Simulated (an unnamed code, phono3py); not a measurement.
Records of electronic-structure calculations.

```xyz
2
Lattice="0.000 3.190 3.190 3.190 0.000 3.190 3.190 3.190 0.000" Properties=species:S:1:pos:R:3 pbc="T T T" subject="TePb (Fm-3m): lattice thermal conductivity" method="DFT LDA, scalar-relativistic, plane waves, PAW" program="unnamed code" settings_of_one_run="cutoff 420 eV, 6×6×6 k-mesh, fixed occupations, third order supercell 3×3×3, pair cutoff 4.661 Å, distances inside cutoff 2, atoms in the supercell 54, q-mesh of the transport sums 17×17×17, isotopes natural, dipole term asked on, 6×6×6 q-mesh" cost="5 runs, 40 min in all on 16 threads of Arm Neoverse V2, shared host (the runs of this entry)" notes="The program’s warnings: rigid motions undeclared. A measured thermal conductivity near room temperature is 2.4 W/m/K (arxiv:2001.07070); the calculated 4.62 W/m/K differs by +92 %. The relaxed cell is 4 % smaller in volume than the database cell, which stiffens most phonons and usually raises κ; no run here tested that. Four-phonon, defect and boundary scattering, which are left out, would lower the calculated value; thermal expansion is left out too. The conductivities include the coherence part between close branches; the shares for grains, isotopes, branches and paths are of the relaxation-time populations alone. Cubic couplings among atoms farther apart than the pair cutoff are dropped, and neither the cutoff nor the q-mesh was shown to be converged here." highest_frequency="122.4 cm⁻¹" debye_temperature_from_the_second_moment="142 K" kappa_at_300_k_relaxation_time="3.892 W/m/K" kappa_at_300_k_full_solution="4.616 W/m/K" mean_free_path_at_half_of_kappa="12 nm" share_of_kappa_above_the_three_lowest_branches="0.206"
Te    3.190    3.190    3.190
Pb    0.000    0.000    0.000
```

[Logs are printed without paths, hosts, clocks, repeated set-up lines and the standing remarks that a program may print on its own settings, such as how far it seeks lower states.]

[Hosts, paths, dates, database ids (printed as entryN), source tags and the programs' standing remarks are cut or masked in the printed files.]

[A step with changed settings may run another functional than the one named; its input shows which.]
